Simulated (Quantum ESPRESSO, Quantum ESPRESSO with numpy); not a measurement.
# Strain and the band edges of BeSe, part 2 of 2

What does a small strain do to the gap and valleys of BeSe?

Quantum ESPRESSO 7.5; DFT PBE, scalar-relativistic, plane waves, PseudoDojo norm-conserving pseudopotentials, table sr-pbe-0.4.1-standard.

So far. Step 6 (Ground state of the strained cell: uniform, -1 %): The run ends at a pressure of 8.63 GPa. Step 8 (Ground state of the strained cell: along z, +1 %): The run ends at a pressure of 4.61 GPa.

The database entry behind the starting cell differs from later determinations by our own check (about 1.3 % short), so it need not match the best structure at ambient conditions.

## 10. Ground state of the strained cell: along z, -1 %

The opposite sign, so that central differences cancel the even orders.

The cell differs from the one that the last finished run ended in (a 3.603 → 3.567 Å, b 3.603 → 3.567 Å, α 60.2 → 59.8°, β 60.2 → 59.8°, γ 59.7 → 60.3°).

File scf.in:

```
 &control
    calculation='scf',
    prefix='x',
    outdir='./tmp',
    pseudo_dir='./pseudo',
    tprnfor=.true.,
    tstress=.true.,
 /
 &system
    ibrav=0,
    nat=2,
    ntyp=2,
    ecutwfc=88.0,
    occupations='fixed',
    nbnd=12,
 /
 &electrons
    conv_thr=1.0d-10,
    mixing_beta=0.7,
    electron_maxstep=100,
 /
ATOMIC_SPECIES
 Be      9.0122  Be.upf
 Se     78.9710  Se.upf
CELL_PARAMETERS angstrom
     0.000000000    2.535000000    2.509650000
     2.535000000    0.000000000    2.509650000
     2.535000000    2.535000000    0.000000000
ATOMIC_POSITIONS crystal
 Be     0.000000000   0.000000000   0.000000000
 Se     0.750000000   0.750000000   0.750000000
K_POINTS automatic
 6 6 6 0 0 0
```

Run with:

```bash
$ OMP_NUM_THREADS=1 mpirun -n 4 pw.x -nk 4 -in scf.in > scf.out
```

Log:

```text
[banner, memory and clock lines left out]
Program PWSCF v.7.5

     Message from routine setup:
     using ibrav=0 with symmetry is DISCOURAGED, use correct ibrav instead

     G-vector sticks info

     bravais-lattice index     =            0
     lattice parameter (alat)  =       6.7409  a.u.
     unit-cell volume          =     217.6685 (a.u.)^3
     number of atoms/cell      =            2
     number of atomic types    =            2
     number of electrons       =        20.00
[...]
atom    2 type  2   force =     0.00000000    0.00000000   -0.00000000

     Total force =     0.000000     Total SCF correction =     0.000000

     Computing stress (Cartesian axis) and pressure

          total   stress  (Ry/bohr**3)                   (kbar)     P=       65.40
   0.00042621  -0.00000000   0.00000000           62.70       -0.00        0.00
  -0.00000000   0.00042621  -0.00000000           -0.00       62.70       -0.00
   0.00000000  -0.00000000   0.00048121            0.00       -0.00       70.79

     XML data file, charge density, pseudopotentials, collected wavefunctions
[key lines of the parts left out:]
!    total energy              =    -270.49593886 Ry
convergence has been achieved in   8 iterations
```

The job ended after 6.6 s (4 MPI ranks of Arm Neoverse V1, shared host; peak memory 0.25 GiB).

The run ends at a pressure of 6.54 GPa.

## 11. Strained cell: along z, -1 %

File bands.in:

```
 &control
  verbosity = 'high'
    calculation='bands',
    prefix='x',
    outdir='./tmp',
    pseudo_dir='./pseudo',
 /
 &system
  nbnd = 18
    ibrav=0,
    nat=2,
    ntyp=2,
    ecutwfc=88.0,
    occupations='fixed',
 /
 &electrons
  diago_full_acc = .true.
  diago_thr_init = 1.0d-9
    conv_thr=1.0d-10,
    mixing_beta=0.7,
    electron_maxstep=100,
 /
ATOMIC_SPECIES
 Be      9.0122  Be.upf
 Se     78.9710  Se.upf
CELL_PARAMETERS angstrom
     0.000000000    2.535000000    2.509650000
     2.535000000    0.000000000    2.509650000
     2.535000000    2.535000000    0.000000000
ATOMIC_POSITIONS crystal
 Be     0.000000000   0.000000000   0.000000000
 Se     0.750000000   0.750000000   0.750000000
K_POINTS crystal
 4
   0.000000000  0.500000000  0.500000000 1
   0.500000000  0.000000000  0.500000000 1
   0.500000000  0.500000000  0.000000000 1
   0.000000000  0.000000000  0.000000000 1
```

Run with:

```bash
$ OMP_NUM_THREADS=1 mpirun -n 4 pw.x -nk 4 -in bands.in > bands.out
```

Log:

```text
[banner, memory and clock lines left out]
Program PWSCF v.7.5

     Atomic positions and unit cell read from directory:
     ./tmp/x.save/

     Message from routine setup:
     using ibrav=0 with symmetry is DISCOURAGED, use correct ibrav instead

     G-vector sticks info

     bravais-lattice index     =            0
     lattice parameter (alat)  =       6.7409  a.u.
     unit-cell volume          =     217.6685 (a.u.)^3
     number of atoms/cell      =            2
     number of atomic types    =            2
     number of electrons       =        20.00
[...]
5.4498   5.4668  10.8163  12.5020  20.4479  20.4612  23.5660  23.5938
    25.0817  25.1088

          k = 0.0000 0.7036 0.0000 (  3018 PWs)   bands (ev):

   -91.2686 -38.5820 -38.5819 -38.5795 -38.5762 -38.5724  -3.9048   2.9009
[...]
25.0817  25.1088

          k = 0.0000 0.0000 0.7107 (  3010 PWs)   bands (ev):

[...]
25.0601  25.0601

          k = 0.0000 0.0000 0.0000 (  3047 PWs)   bands (ev):

   -91.2687 -38.5840 -38.5817 -38.5817 -38.5759 -38.5730  -5.8786   8.2608
     8.2608   8.3172  13.0536  13.2874  13.3071  13.3071  20.6574  20.9075
    21.1462  22.9823

     XML data file, pseudopotentials, collected wavefunctions
```

The job ended after 1.4 s (4 MPI ranks; peak memory 0.25 GiB; 5.4 s of CPU time).

From the highest filled level of the list; bands 1 to 10 are filled. Levels at the listed points:

| k1 | k2 | k3 | band 8 (eV) | band 9 (eV) | band 10 (eV) | band 11 (eV) | band 12 (eV) | band 13 (eV) |
| --- | --- | --- | --- | --- | --- | --- | --- | --- |
| 0 | 0.5 | 0.5 | -5.416 | -2.867 | -2.85 | 2.499 | 4.185 | 12.13 |
| 0.5 | 0 | 0.5 | -5.416 | -2.867 | -2.85 | 2.499 | 4.185 | 12.13 |
| 0.5 | 0.5 | 0 | -5.348 | -2.939 | -2.939 | 2.424 | 4.087 | 12.15 |
| 0 | 0 | 0 | -0.0563 | -0.0563 | 0 | 4.736 | 4.97 | 4.99 |

## 12. Ground state of the strained cell: shear along [111], +1 %

A shear along [111] gives the trigonal potential and C44. The ions follow it, since the sublattices can shift against each other.

The cell differs from the one that the last finished run ended in (a 3.567 → 3.621 Å, b 3.567 → 3.621 Å, c 3.585 → 3.621 Å, α 59.8 → 58.7°, β 59.8 → 58.7°, γ 60.3 → 58.7°).

File relax.in:

```
 &control
    calculation='relax',
    prefix='x',
    outdir='./tmp',
    pseudo_dir='./pseudo',
    tprnfor=.true.,
    tstress=.true.,
    forc_conv_thr=1.5d-04,
    etot_conv_thr=1.0d-06,
    nstep=40,
 /
 &system
    ibrav=0,
    nat=2,
    ntyp=2,
    ecutwfc=88.0,
    occupations='fixed',
    nbnd=12,
 /
 &electrons
    conv_thr=1.0d-10,
    mixing_beta=0.7,
    electron_maxstep=100,
 /
 &ions
 /
ATOMIC_SPECIES
 Be      9.0122  Be.upf
 Se     78.9710  Se.upf
CELL_PARAMETERS angstrom
     0.050700000    2.560350000    2.560350000
     2.560350000    0.050700000    2.560350000
     2.560350000    2.560350000    0.050700000
ATOMIC_POSITIONS crystal
 Be     0.000000000   0.000000000   0.000000000
 Se     0.750000000   0.750000000   0.750000000
K_POINTS automatic
 6 6 6 0 0 0
```

Run with:

```bash
$ OMP_NUM_THREADS=1 mpirun -n 4 pw.x -nk 4 -in relax.in > relax.out
```

Log:

```text
[banner, memory and clock lines left out]
Program PWSCF v.7.5

     Message from routine setup:
     using ibrav=0 with symmetry is DISCOURAGED, use correct ibrav instead

     G-vector sticks info

     bravais-lattice index     =            0
     lattice parameter (alat)  =       6.8431  a.u.
     unit-cell volume          =     219.8017 (a.u.)^3
     number of atoms/cell      =            2
     number of atomic types    =            2
     number of electrons       =        20.00
[...]
Gradient error          =      3.9E-07 Ry/Bohr

     bfgs converged in   5 scf cycles and   4 bfgs steps
     (criteria: energy <  1.0E-06 Ry, force <  1.5E-04 Ry/Bohr)

     End of BFGS Geometry Optimization

     Final energy             =    -270.4961971199 Ry

     File ./tmp/x.bfgs deleted, as requested
Begin final coordinates

ATOMIC_POSITIONS (crystal)
Be              -0.0012476946       -0.0012476946       -0.0012476946
Se               0.7512476946        0.7512476946        0.7512476946
End final coordinates

     XML data file, charge density, pseudopotentials, collected wavefunctions
[key lines of the parts left out:]
!    total energy              =    -270.49619712 Ry
convergence has been achieved in   4 iterations
```

Run time: 24 s. Hardware: 4 MPI ranks; peak memory 0.25 GiB; 94 s of CPU time.

The relaxation ends 1.0 meV an atom lower, with a largest force of 1.7e-5 eV/Å.

## 13. Strained cell: shear along [111], +1 %

bands.in, as its differences from that of step 11:

```diff
@@ -22,3 +22,3 @@
  /
-ATOMIC_SPECIES
+ ATOMIC_SPECIES
  Be      9.0122  Be.upf
@@ -26,8 +26,8 @@
 CELL_PARAMETERS angstrom
-     0.000000000    2.535000000    2.509650000
-     2.535000000    0.000000000    2.509650000
-     2.535000000    2.535000000    0.000000000
+     0.050700000    2.560350000    2.560350000
+     2.560350000    0.050700000    2.560350000
+     2.560350000    2.560350000    0.050700000
 ATOMIC_POSITIONS crystal
- Be     0.000000000   0.000000000   0.000000000
- Se     0.750000000   0.750000000   0.750000000
+ Be    -0.001247695  -0.001247695  -0.001247695
+ Se     0.751247695   0.751247695   0.751247695
 K_POINTS crystal
```

Run with:

```bash
$ OMP_NUM_THREADS=1 mpirun -n 4 pw.x -nk 4 -in bands.in > bands.out
```

Log:

```text
[banner, memory and clock lines left out]
Program PWSCF v.7.5

     Atomic positions and unit cell read from directory:
     ./tmp/x.save/

     Message from routine setup:
     using ibrav=0 with symmetry is DISCOURAGED, use correct ibrav instead

     G-vector sticks info

     bravais-lattice index     =            0
     lattice parameter (alat)  =       6.8431  a.u.
     unit-cell volume          =     219.8017 (a.u.)^3
     number of atoms/cell      =            2
     number of atomic types    =            2
     number of electrons       =        20.00
[...]
5.2042   5.4638  10.6601  12.3543  20.1585  20.2491  23.3227  23.4017
    24.8027  24.9018

          k =-0.0071 0.7144-0.0071 (  3066 PWs)   bands (ev):

   -91.4316 -38.7042 -38.6999 -38.6987 -38.6910 -38.6895  -3.9952   2.8368
[...]
24.8027  24.9018

          k =-0.0071-0.0071 0.7144 (  3066 PWs)   bands (ev):

[...]
24.8027  24.9018

          k = 0.0000 0.0000 0.0000 (  3071 PWs)   bands (ev):

   -91.4316 -38.7054 -38.7002 -38.7002 -38.6908 -38.6908  -5.9509   7.9581
     8.2339   8.2339  12.5754  13.1969  13.2869  13.2869  20.4763  20.8665
    20.8665  22.8391

     XML data file, pseudopotentials, collected wavefunctions
```

It took 1.4 s on 4 MPI ranks; peak memory 0.25 GiB.

From the highest filled level of the list; bands 1 to 10 are filled. Levels at the listed points:

| k1 | k2 | k3 | band 8 (eV) | band 9 (eV) | band 10 (eV) | band 11 (eV) | band 12 (eV) | band 13 (eV) |
| --- | --- | --- | --- | --- | --- | --- | --- | --- |
| 0 | 0.5 | 0.5 | -5.397 | -3.03 | -2.77 | 2.426 | 4.12 | 11.92 |
| 0.5 | 0 | 0.5 | -5.397 | -3.03 | -2.77 | 2.426 | 4.12 | 11.92 |
| 0.5 | 0.5 | 0 | -5.397 | -3.03 | -2.77 | 2.426 | 4.12 | 11.92 |
| 0 | 0 | 0 | -0.2758 | 0 | 0 | 4.341 | 4.963 | 5.053 |

## 14. Ground state of the strained cell: shear along [111], -1 %

The same strain reversed: the difference of the two runs gives the linear term.

The cell differs from the one that the last finished run ended in (a 3.621 → 3.550 Å, b 3.621 → 3.550 Å, c 3.621 → 3.550 Å, α 58.7 → 61.3°, β 58.7 → 61.3°, γ 58.7 → 61.3°).

relax.in, as its differences from that of step 12:

```diff
@@ -30,5 +30,5 @@
 CELL_PARAMETERS angstrom
-     0.050700000    2.560350000    2.560350000
-     2.560350000    0.050700000    2.560350000
-     2.560350000    2.560350000    0.050700000
+    -0.050700000    2.509650000    2.509650000
+     2.509650000   -0.050700000    2.509650000
+     2.509650000    2.509650000   -0.050700000
 ATOMIC_POSITIONS crystal
```

Run with:

```bash
$ OMP_NUM_THREADS=1 mpirun -n 4 pw.x -nk 4 -in relax.in > relax.out
```

Log:

```text
[banner, memory and clock lines left out]
Program PWSCF v.7.5

     Message from routine setup:
     using ibrav=0 with symmetry is DISCOURAGED, use correct ibrav instead

     G-vector sticks info

     bravais-lattice index     =            0
     lattice parameter (alat)  =       6.7077  a.u.
     unit-cell volume          =     219.8008 (a.u.)^3
     number of atoms/cell      =            2
     number of atomic types    =            2
     number of electrons       =        20.00
[...]
Gradient error          =      1.1E-06 Ry/Bohr

     bfgs converged in   5 scf cycles and   4 bfgs steps
     (criteria: energy <  1.0E-06 Ry, force <  1.5E-04 Ry/Bohr)

     End of BFGS Geometry Optimization

     Final energy             =    -270.4961975836 Ry

     File ./tmp/x.bfgs deleted, as requested
Begin final coordinates

ATOMIC_POSITIONS (crystal)
Be               0.0014138685        0.0014138685        0.0014138685
Se               0.7485861315        0.7485861315        0.7485861315
End final coordinates

     XML data file, charge density, pseudopotentials, collected wavefunctions
[key lines of the parts left out:]
!    total energy              =    -270.49619758 Ry
convergence has been achieved in   4 iterations
```

Wall time 23 s (4 MPI ranks); peak memory 0.25 GiB.

The relaxation ends 1.4 meV an atom lower, with a largest force of 5.1e-5 eV/Å.

## 15. Strained cell: shear along [111], -1 %

bands.in, as its differences from that of step 13:

```diff
@@ -26,8 +26,8 @@
 CELL_PARAMETERS angstrom
-     0.050700000    2.560350000    2.560350000
-     2.560350000    0.050700000    2.560350000
-     2.560350000    2.560350000    0.050700000
+    -0.050700000    2.509650000    2.509650000
+     2.509650000   -0.050700000    2.509650000
+     2.509650000    2.509650000   -0.050700000
 ATOMIC_POSITIONS crystal
- Be    -0.001247695  -0.001247695  -0.001247695
- Se     0.751247695   0.751247695   0.751247695
+ Be     0.001413868   0.001413868   0.001413868
+ Se     0.748586132   0.748586132   0.748586132
 K_POINTS crystal
```

Run with:

```bash
$ OMP_NUM_THREADS=1 mpirun -n 4 pw.x -nk 4 -in bands.in > bands.out
```

Log:

```text
[banner, memory and clock lines left out]
Program PWSCF v.7.5

     Atomic positions and unit cell read from directory:
     ./tmp/x.save/

     Message from routine setup:
     using ibrav=0 with symmetry is DISCOURAGED, use correct ibrav instead

     G-vector sticks info

     bravais-lattice index     =            0
     lattice parameter (alat)  =       6.7077  a.u.
     unit-cell volume          =     219.8008 (a.u.)^3
     number of atoms/cell      =            2
     number of atomic types    =            2
     number of electrons       =        20.00
[...]
5.1971   5.4713  10.6590  12.3553  20.1248  20.2852  23.2813  23.4437
    24.7500  24.9544

          k = 0.0071 0.7002 0.0071 (  3062 PWs)   bands (ev):

   -91.4318 -38.7038 -38.7023 -38.6945 -38.6918 -38.6903  -3.9950   2.8372
[...]
24.7500  24.9544

          k = 0.0071 0.0071 0.7002 (  3062 PWs)   bands (ev):

[...]
24.7500  24.9544

          k = 0.0000 0.0000 0.0000 (  3065 PWs)   bands (ev):

   -91.4318 -38.7041 -38.7041 -38.6957 -38.6915 -38.6915  -5.9507   8.0561
     8.0561   8.3134  12.7058  13.0485  13.0485  13.5437  20.4768  20.8666
    20.8666  22.8741

     XML data file, pseudopotentials, collected wavefunctions
```

Elapsed: 1.4 s, on 4 MPI ranks; peak memory 0.25 GiB.

From the highest filled level of the list; bands 1 to 10 are filled. Levels at the listed points:

| k1 | k2 | k3 | band 8 (eV) | band 9 (eV) | band 10 (eV) | band 11 (eV) | band 12 (eV) | band 13 (eV) |
| --- | --- | --- | --- | --- | --- | --- | --- | --- |
| 0 | 0.5 | 0.5 | -5.476 | -3.116 | -2.842 | 2.346 | 4.042 | 11.81 |
| 0.5 | 0 | 0.5 | -5.476 | -3.116 | -2.842 | 2.346 | 4.042 | 11.81 |
| 0.5 | 0.5 | 0 | -5.476 | -3.116 | -2.842 | 2.346 | 4.042 | 11.81 |
| 0 | 0 | 0 | -0.2574 | -0.2574 | 0 | 4.392 | 4.735 | 4.735 |

## 16. Deformation potentials

Levels of different cells share no zero. Differences between bands need none; single edges are taken against the potential at the nuclei and a deep semicore band.

This step: DFT PBE, scalar-relativistic, plane waves, PseudoDojo norm-conserving pseudopotentials, table sr-pbe-0.4.1-standard (Quantum ESPRESSO with numpy post-processing).

This step gave:

```yaml
bulk_modulus: 96.6 GPa
conduction_volume_potential: 4.484 eV, from the deepest semicore band
valence_volume_potential: 2.139 eV, from the deepest semicore band
c11: 150.9 GPa
c12: 69.3 GPa
c44: 73.8 GPa
shear_deformation_potential_b: -1.888 eV (Bir-Pikus, valence band at Γ)
shear_deformation_potential_d: -5.13 eV (Bir-Pikus, valence band at Γ)
u_of_the_x_valleys: 7.373 eV, Herring-Vogt Xi_u of that conduction valley
effective_acoustic_potentials: 6.79, 7.31 eV, electrons and holes, as the scattering model takes them: the volume part, with a shear part where a uniaxial potential or b and d were obtained; below cubic symmetry the r.m.s. over the strain directions that were run, each counted once
volume_deformation_potential_of_the_gap: 2.345 eV, dE_gap/dlnV
pressure_coefficient_of_the_gap: -24.3 meV/GPa
```

Central differences at +-0.01; hydro per unit volume strain; trig: xy = yz = xz; mean over a degenerate set; potential at the nuclei: smooth potential under a Gaussian of 0.2 Å, mean over atoms; neither reference gives absolute potentials. Deformation, by row:

| strain | band | point | kx (Å⁻¹) | ky (Å⁻¹) | kz (Å⁻¹) | dE/d(strain), from the electrostatic potential at the nuclei (eV) | the same from the deepest semicore band (eV) | lowest branch less the mean (eV) | highest branch less the mean (eV) |
| --- | --- | --- | --- | --- | --- | --- | --- | --- | --- |
| hydro | conduction | X | -1.239 | 0 | 0 | 2.573 | 4.484 | - | - |
| hydro | valence | Γ | 0 | 0 | 0 | 0.228 | 2.139 | 0 | 0 |
| zz | conduction | X | -1.239 | 0 | 0 | 0.115 | 2.027 | - | - |
| zz | conduction | X | 0 | 0 | -1.239 | 7.488 | 9.4 | - | - |
| zz | valence | Γ | 0 | 0 | 0 | 0.23 | 2.142 | -3.776 | 1.888 |
| trig | conduction | X | -1.239 | 0 | 0 | 0.051 | 0.044 | - | - |
| trig | valence | Γ | 0 | 0 | 0 | 0.004 | -0.003 | -17.77 | 8.886 |

One per cent more volume, by uniform scaling, moves the gap of 2.54 eV by +23 meV.

## 17. Summary of results

| Property | Result |
| --- | --- |
| bulk modulus | 96.6 GPa |
| conduction volume potential | 4.484 eV, from the deepest semicore band |
| valence volume potential | 2.139 eV, from the deepest semicore band |
| C11 | 150.9 GPa |
| C12 | 69.3 GPa |
| C44 | 73.8 GPa |
| shear deformation potential b | -1.888 eV (Bir-Pikus, valence band at Γ) |
| shear deformation potential d | -5.13 eV (Bir-Pikus, valence band at Γ) |
| Ξu of the X valleys | 7.373 eV, Herring-Vogt Xi_u of that conduction valley |
| effective acoustic potentials | 6.79, 7.31 eV, electrons and holes, as the scattering model takes them: the volume part, with a shear part where a uniaxial potential or b and d were obtained; below cubic symmetry the r.m.s. over the strain directions that were run, each counted once |
| volume deformation potential of the gap | 2.345 eV, dE_gap/dlnV |
| pressure coefficient of the gap | -24.3 meV/GPa |

The gap changes by 2.35 eV per unit of uniform volume strain, and by -24 meV per GPa of hydrostatic pressure. Uniform shrinking of the cell narrows the gap. A stretch along a cube axis splits the equivalent conduction valleys, which repopulates them and changes the conductivity mass. Differences between bands need no reference. Shifts of a single edge depend on the reference, and neither one used here is absolute. Spin–orbit coupling is left out, which can shift and split bands of the heavier elements.

[Launcher and loader lines and one remark on files are left out of these logs.]

[Logs are printed without paths, hosts, clocks, repeated set-up lines and the standing remarks that a program may print on its own settings, such as how far it seeks lower states.]

[Hosts, paths, dates, database ids (printed as entryN), source tags and the programs' standing remarks are cut or masked in the printed files.]
